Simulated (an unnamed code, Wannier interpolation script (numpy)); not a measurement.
**Fe: Hall response under strain**

How sensitive is the Hall response of Fe to the lattice?

Program: the unnamed code. Level of theory: PBEsol, plane waves, spinors with spin–orbit coupling; Wannier interpolation. Results are calculated unless marked as measured.

Report form: the programs' logs are mostly left out.

The database entry behind the starting cell differs from later determinations by our own check (an axis about 0.7 % long against later determinations), so it need not match the best structure at ambient conditions.

## Step 1: Starting point

It takes space group Im-3m (No. 229, cubic). The conventional cell has a = 2.886 Å, b = 2.886 Å, c = 2.886 Å, α = 90.00°, β = 90.00°, γ = 90.00°. Nearest to Fe lie 8 Fe at 2.50 Å.

The cell is taken from the Crystallography Open Database. 

## Step 2: SCF on spinors, the unnamed code

Anomalous and spin Hall currents need spin–orbit coupling here, so the states are spinors from the start. The run fixes the density and the energy scale for the windows of the Wannier step. With the coupling on, the direction of the moments lowers the symmetry and decides which components may be finite. A path through the zone is solved too, as a test for the model.

Starting order: parallel moments, majority spin along (0.00, 0.00, 1.00).

Contents of input.yaml:

```yaml
crystal:
  lattice:
    - [-1.443, 1.443, 1.443]
    - [1.443, -1.443, 1.443]
    - [1.443, 1.443, -1.443]
  atoms:
    - { symbol: Fe, position: [0.0, 0.0, 0.0], spin: 2.8, spin_axis: [0.0, 0.0, 1.0] }
kpoints:
  mp_grid: { grid: [10, 10, 10] }
  band_path:
    path:
      - [0.0, 0.0, 0.0]
      - [0.5, -0.5, 0.5]
      - [0.0, 0.0, 0.5]
      - [0.0, 0.0, 0.0]
      - [0.25, 0.25, 0.25]
      - [0.5, -0.5, 0.5]
    npoints: 15
scf:
  occupations: { method: fermi_dirac, width: 0.05 }
  n_extra_bands: 12
  max_iter: 120
hamiltonian:
  xc: pbesol
  pseudopotentials: { kind: nc_fr }
magnetization:
  noncollinear: true
  spin_orbit: true
basis:
  ecutwfc: 980.0
output:
  write_bands: true
  eigenvalues: true
checkpoint:
  write: ck
```

Command:

```bash
dft run input.yaml --threads 2 --pin off --max-ram 5120MiB --backend cpu --events-out ev --progress --plain --runs-dir out
```

Run time: 42 s. Hardware: 2 threads of Arm Neoverse N1, shared host; peak memory 0.4 GiB; 84 s of CPU time.

Read from the output:

```
Fermi energy  : 17.11 eV
magnetization : 2.261 μB
```

The run ends ferromagnetic, in the typed pattern.

The cutoff lies under the one recommended for these potentials, to save time; total energies need not be converged at it.

## Step 3: Wannier functions

Hall sums need up to millions of k-points, far too many to solve directly. Wannier functions carry the Hamiltonian from a coarse mesh to any point. States in the frozen window are kept exactly on the mesh, and the wide outer window gives the s and p orbitals states to project on.

Trial orbitals: Fe 4s, Fe 4p and Fe 3d (18 spinor functions). The windows are counted from the Fermi energy of the run before: outer to 47.4 eV above it, frozen to 3.0 eV.

input.yaml, the sections that differ from step 2:

```yaml
kpoints:
  mp_grid: { grid: [10, 10, 10] }
checkpoint:
  read: ck
  post_process_only: true
output:
  wannier:
    kmesh: [7, 7, 7]
    projections:
      - { species: Fe, l: s, shell: 4 }
      - { species: Fe, l: p, shell: 4 }
      - { species: Fe, l: d, shell: 3 }
    seedname: w
    disentanglement:
      window: [8.8, 64.52]
      frozen_window: [8.8, 20.11]
      conv_tol: 1.0e-07
      mix: 0.5
    minimise: true
    conv_tol: 1.0e-05
    max_iter: 1500
    write_tb: true
    ahc: { kmesh: [21, 21, 21], sigma_tolerance_s_per_cm: 10.0 }
# crystal, scf, hamiltonian, magnetization, basis: as in step 2
```

Wall time 2.6 min (2 threads); peak memory 1.1 GiB.

Read from the output:

```yaml
gauge_invariant_spread: 10.45 Å²
total_spread: 12.91 Å²
line_searches_of_the_spread: 35
subspace_iterations: 79
mean_miss_of_frozen_states_between_mesh_points: 0.004473 eV
```

The run warns that some states missed the solver's threshold; the test on the path below shows whether that reached the model.

## Step 4: Interpolation on dense meshes

Now the model is summed over the zone. Several meshes show the convergence; the finer ones use the symmetry of the state to skip equivalent points.

A script picks the subspace from the projections, lowers the spread by a short descent, and takes spin and orbital operators from the orthonormalised projections. Pairs of states closer than 0.02 eV are damped in the spin and orbital sums (the key broadening serves the optics alone). Meshes are rounded to multiples of the Wannier mesh, and the results are averaged over the point group, which imposes its zeros and equalities. The tops of the windows are set anew from the energies on the Wannier mesh. Vectors are given as (σ_yz, σ_zx, σ_xy). The axis is that of the majority spin, which the programs print as a positive magnetization (up less down electrons); the magnetic moment of electrons points against their spin, so papers that count along it give the other sign.

Contents of berry.in:

```
seed = w
model = projections
fermi_energy = 17.10912
temperature = 300
threads = 2
electrons = 8
moments = -0.000 -0.000 2.240
meshes = 28 28 28  56 56 56  91 91 91
reduce_mesh = true
outer_window = 8.8 61.87
frozen_window = 8.8 20.11
subspace_iterations = 15
spread_steps = 150
start = atomic
broadening = 0.1
plane = -0.0 -0.5 -0.5  0 1 0  0 0 1
plane_points = 61
node_window = 0.2
node_mesh = 14
tight_binding_limit = true
bands_file = bands.tsv
path = 0 0 0  0.5 -0.5 0.5  -0 0 0.5  0 0 0  0.25 0.25 0.25  0.5 -0.5 0.5
check_window = 1.5
```

Command:

```bash
python berry.py berry.in
```

It took 90 s on 2 threads; peak memory 0.63 GiB; 2.5 min of CPU time.

The model follows the run's bands within 1.5 eV of the Fermi energy to 7.0 meV r.m.s. and 26 meV at worst, inside the 50 and 400 meV that were set as limits.

On the meshes from coarse to fine the Hall conductivity along the spin axis at 300 K reads -688, -923 and -764 S/cm. The last step changes it by about 21 %, so the sum is not converged.

On the meshes from coarse to fine the spin Hall component z:xy at 300 K reads 43, 174 and 93 (hbar/e) S/cm. The last step changes it by about 87 %, so the sum is not converged.

T = 300 K, mesh [91, 91, 91]. Anomalous Hall conductivity, xy against shift of the Fermi energy, zero at the neutral filling:

shift of the Fermi energy (eV), anomalous Hall conductivity, xy (S/cm) and a bar from the least value:
```
    -1.50        253 #########################
    -1.35        556 ##############################
    -1.20       -436 ###############
    -1.05      -1130 #####
    -0.95      -1441 
    -0.80        514 #############################
    -0.65        288 ##########################
    -0.50        276 ##########################
    -0.35       -270 ##################
    -0.20       -566 #############
    -0.05       -842 #########
     0.00       -764 ##########
     0.05       -637 ############
     0.20       -950 #######
     0.35       -447 ###############
     0.50       -400 ################
     0.65       -389 ################
     0.80       -364 ################
     0.95       -371 ################
     1.05       -363 ################
     1.20       -394 ################
     1.35       -413 ###############
     1.50       -465 ###############
```

T = 300 K, mesh [91, 91, 91]. Spin Hall conductivity, z:xy against shift of the Fermi energy, zero at the neutral filling:

shift of the Fermi energy (eV), spin Hall conductivity, z:xy ((hbar/e) S/cm) and a bar from the least value:
```
    -1.50       -193 ###
    -1.40       -185 ###
    -1.30       -244 #
    -1.20       -292 
    -1.10        -61 ######
    -1.00        249 ###############
    -0.90        802 ##############################
    -0.80        243 ###############
    -0.65        -73 ######
    -0.55        -26 #######
    -0.45         28 #########
    -0.35         92 ###########
    -0.25        134 ############
    -0.15        104 ###########
    -0.05         93 ###########
     0.00         93 ###########
     0.05         50 #########
     0.15         68 ##########
     0.25         45 #########
     0.35        -76 ######
     0.45        -88 ######
     0.55        -94 #####
     0.65        -94 #####
     0.80        -82 ######
     0.90        -71 ######
     1.00        -58 ######
     1.10        -44 #######
     1.20        -30 #######
     1.30        -14 ########
     1.40          9 ########
     1.50         33 #########
```

## Step 5: Self-consistent run, the unnamed code

The cell is changed (axial strain +0.020, counted from the unstrained cell), and the chain is run anew.

Starting order: parallel moments, majority spin along (0.00, 0.00, 1.00).

The cell differs from the one that the last finished run ended in (α 109.5 → 110.3°, β 109.5 → 110.3°, γ 109.5 → 107.9°).

input.yaml, the sections that differ from step 3:

```yaml
crystal:
  lattice:
    - [-1.4287829, 1.4287829, 1.47186]
    - [1.4287829, -1.4287829, 1.47186]
    - [1.4287829, 1.4287829, -1.47186]
  atoms:
    - { symbol: Fe, position: [0.0, 0.0, 0.0], spin: 2.8, spin_axis: [0.0, 0.0, 1.0] }
kpoints:
  mp_grid: { grid: [10, 10, 10] }
  band_path:
    path:
      - [0.0, 0.0, 0.0]
      - [0.0, 0.0, 0.5]
      - [0.25, 0.25, 0.25]
      - [0.0, 0.5, 0.0]
      - [0.0, 0.0, 0.0]
      - [0.5, 0.5, -0.5]
    npoints: 15
output:
  write_bands: true
  eigenvalues: true
checkpoint:
  write: ck
# scf, hamiltonian, magnetization, basis: as in step 3
```

Command:

```bash
dft run input.yaml --threads 2 --pin off --max-ram 5120MiB --backend cpu --events-out ev --progress --plain --runs-dir out
```

Run time: 43 s. Hardware: 2 threads; peak memory 0.4 GiB.

Numbers from this step:

| Property | Result |
| --- | --- |
| Fermi energy | 17.12 eV |
| magnetization | 2.287 μB |

The run ends ferromagnetic, in the typed pattern.

## Step 6: The Wannier set

The Wannier step is made anew for this run.

Trial orbitals: Fe 4s, Fe 4p and Fe 3d (18 spinor functions). The windows are counted from the Fermi energy of the run before: outer to 47.4 eV above it, frozen to 3.0 eV.

input.yaml, the sections that differ from step 5:

```yaml
kpoints:
  mp_grid: { grid: [10, 10, 10] }
checkpoint:
  read: ck
  post_process_only: true
output:
  wannier:
    kmesh: [7, 7, 7]
    projections:
      - { species: Fe, l: s, shell: 4 }
      - { species: Fe, l: p, shell: 4 }
      - { species: Fe, l: d, shell: 3 }
    seedname: w
    disentanglement: { window: [8.79, 64.54], frozen_window: [8.79, 20.12] }
# crystal, scf, hamiltonian, magnetization, basis: as in step 5
```

Run time: 82 s. Hardware: 2 threads; peak memory 1.1 GiB.

The run warns that some states missed the solver's threshold; the test on the path below shows whether that reached the model.

The run wrote the overlaps, projections and energies for the next step.

## Step 7: Interpolation on dense meshes

The script again builds its own model from the overlaps and sums it.

Contents of berry.in:

```
seed = w
model = projections
fermi_energy = 17.12304
temperature = 300
threads = 2
electrons = 8
moments = 0.000 0.000 2.263
meshes = 28 28 28  56 56 56  91 91 91
reduce_mesh = true
outer_window = 8.79 61.13
frozen_window = 8.79 20.12
subspace_iterations = 15
spread_steps = 150
start = atomic
broadening = 0.1
plane = -0.5 -0.5 -0.0  1 0 0  0 1 0
plane_points = 61
node_window = 0.2
node_mesh = 14
tight_binding_limit = true
bands_file = bands.tsv
path = 0 0 0  0 -0 0.5  0.25 0.25 0.25  -0 0.5 0  0 0 0  0.5 0.5 -0.5
check_window = 1.5
```

Command:

```bash
python berry.py berry.in
```

The job ended after 90 s (2 threads; peak memory 0.63 GiB; 2.5 min of CPU time).

The model follows the run's bands within 1.5 eV of the Fermi energy to 11 meV r.m.s. and 55 meV at worst, inside the 50 and 400 meV that were set as limits.

On the meshes from coarse to fine the Hall conductivity along the spin axis at 300 K reads -544, -485 and -663 S/cm. The last step changes it by about 27 %, so the sum is not converged.

On the meshes from coarse to fine the spin Hall component z:xy at 300 K reads 119, 270 and 151 (hbar/e) S/cm. The last step changes it by about 79 %, so the sum is not converged.

## Step 8: The other members

The remaining members follow the same steps, on meshes that follow the cell. Their meshes and the values on the three meshes of the zone sum are listed; a run whose values don't stand shows the reason.

```
                 run  SCF mesh  Wannier mesh  finest sum  net moment (μB)  Hall value where the run is magnetic, else spin Hall, on the three meshes
 axial strain +0.080  10×10×10         7×7×7    91×91×91             2.38                                                           -848, -993, -834
 axial strain -0.040  10×10×10         7×7×7    91×91×91             2.34                                                           -725, -704, -789
volume strain -0.030  10×10×10         7×7×7    91×91×91             2.18                                                           -681, -929, -763
```

## Step 9: The runs together

```
                 run  Hall conductivity along the spin axis (S/cm)  spin Hall conductivity ((hbar/e) S/cm)  miss along the path near the Fermi energy, r.m.s. (eV)  core-minutes
          unstrained                                          -764                                      93                                                 0.00700           9.5
 axial strain +0.020                                          -663                                     151                                                  0.0112           7.2
 axial strain +0.080                                          -834                                     148                                                  0.0196           7.0
 axial strain -0.040                                          -789                                      -7                                                 0.00706           7.0
volume strain -0.030                                          -763                                     119                                                 0.00620           6.8
```

The runs together. Anomalous Hall conductivity against shift of the Fermi energy, zero at the neutral filling:

```csv
shift of the Fermi energy (eV),unstrained (S/cm),axial strain +0.020 (S/cm),axial strain +0.080 (S/cm),axial strain -0.040 (S/cm),volume strain -0.030 (S/cm)
-1.50,253,334,495,147,670
-1.35,556,458,-782,114,1.7
-1.20,-436,-835,-829,-637,-721
-1.05,-1130,-715,-1434,-1922,-1068
-0.90,-1008,-677,-1663,194,-961
-0.75,487,-280,-837,62.8,393
-0.60,360,-140,-498,545,214
-0.45,27.8,-239,-447,134,-256
-0.30,-410,-331,-754,-361,-637
-0.15,-713,-662,-1096,-743,-707
0.00,-764,-663,-834,-789,-763
0.15,-783,-878,-572,-954,-666
0.30,-590,-532,-743,-468,-811
0.45,-400,-455,-633,-397,-435
0.60,-395,-460,-605,-360,-413
0.75,-377,-439,-639,-397,-380
0.90,-366,-419,-613,-349,-391
1.05,-363,-410,-609,-398,-388
1.20,-394,-415,-690,-371,-423
1.35,-413,-456,-395,-372,-439
1.50,-465,-441,-138,-340,-453
```

## Step 10: What came out

```json
{"Hall conductivity along the spin axis, unstrained": "-764 S/cm, in doubt", "Hall conductivity along the spin axis, axial strain +0.020": "-663 S/cm, in doubt", "Hall conductivity along the spin axis, axial strain +0.080": "-834 S/cm, in doubt", "Hall conductivity along the spin axis, axial strain -0.040": "-789 S/cm, in doubt", "Hall conductivity along the spin axis, volume strain -0.030": "-763 S/cm, in doubt"}
```

What this shows: The Hall conductivity along the spin axis spans -834 to -663, but some of these values are in doubt, so no trend is shown. In doubt for unstrained: the Hall value (not converged in the mesh) and the spin Hall value (not converged in the mesh; on the coarsest mesh the averaging over the point group removed a part that isn't small against it). In doubt for axial strain +0.020: the Hall value (not converged in the mesh) and the spin Hall value (not converged in the mesh; on the coarsest mesh the averaging over the point group removed a part that isn't small against it). In doubt for axial strain +0.080: the Hall value (not converged in the mesh) and the spin Hall value (not converged in the mesh; on the coarsest mesh the averaging over the point group removed a part that isn't small against it). In doubt for axial strain -0.040: the Hall value (not converged in the mesh) and the spin Hall value (on the coarsest mesh the averaging over the point group removed a part that isn't small against it). In doubt for volume strain -0.030: the Hall value (not converged in the mesh) and the spin Hall value (not converged in the mesh; on the coarsest mesh the averaging over the point group removed a part that isn't small against it). The net moments of the self-consistent runs, an atom, are 2.26 μB (unstrained), 2.29 μB (axial strain +0.020), 2.38 μB (axial strain +0.080), 2.34 μB (axial strain -0.040) and 2.18 μB (volume strain -0.030). The last mesh step of the sums reaches 178 S/cm, and differences under that aren't resolved. The key l_leaves_out is set in some of the runs alone, so the orbital Hall values in their logs rest on different operators. Some of the Wannier steps also ran the program's own minimisation, which adds to their cost and isn't used in the sums. Axial strain changes the main axis by the stated share at fixed volume. Only the intrinsic part is computed; wherever there are carriers, scattering adds side-jump and skew parts of either sign. The typed magnetic state was kept.

[Logs and program files are shortened in this print: banners, set-up blocks, solver, clock and traceback lines can be left out without a mark of their own.]

[Logs are printed without paths, hosts, clocks, repeated set-up lines and the standing remarks that a program may print on its own settings, such as how far it seeks lower states.]

[Hosts, paths, dates, database ids (printed as entryN), source tags and the programs' standing remarks are cut or masked in the printed files.]

[Where a cell is said to come from a database of computed structures, the database is the Materials Project.]

[Lattice constants of own cells that a recipe calls measured were typed without a cited source.]
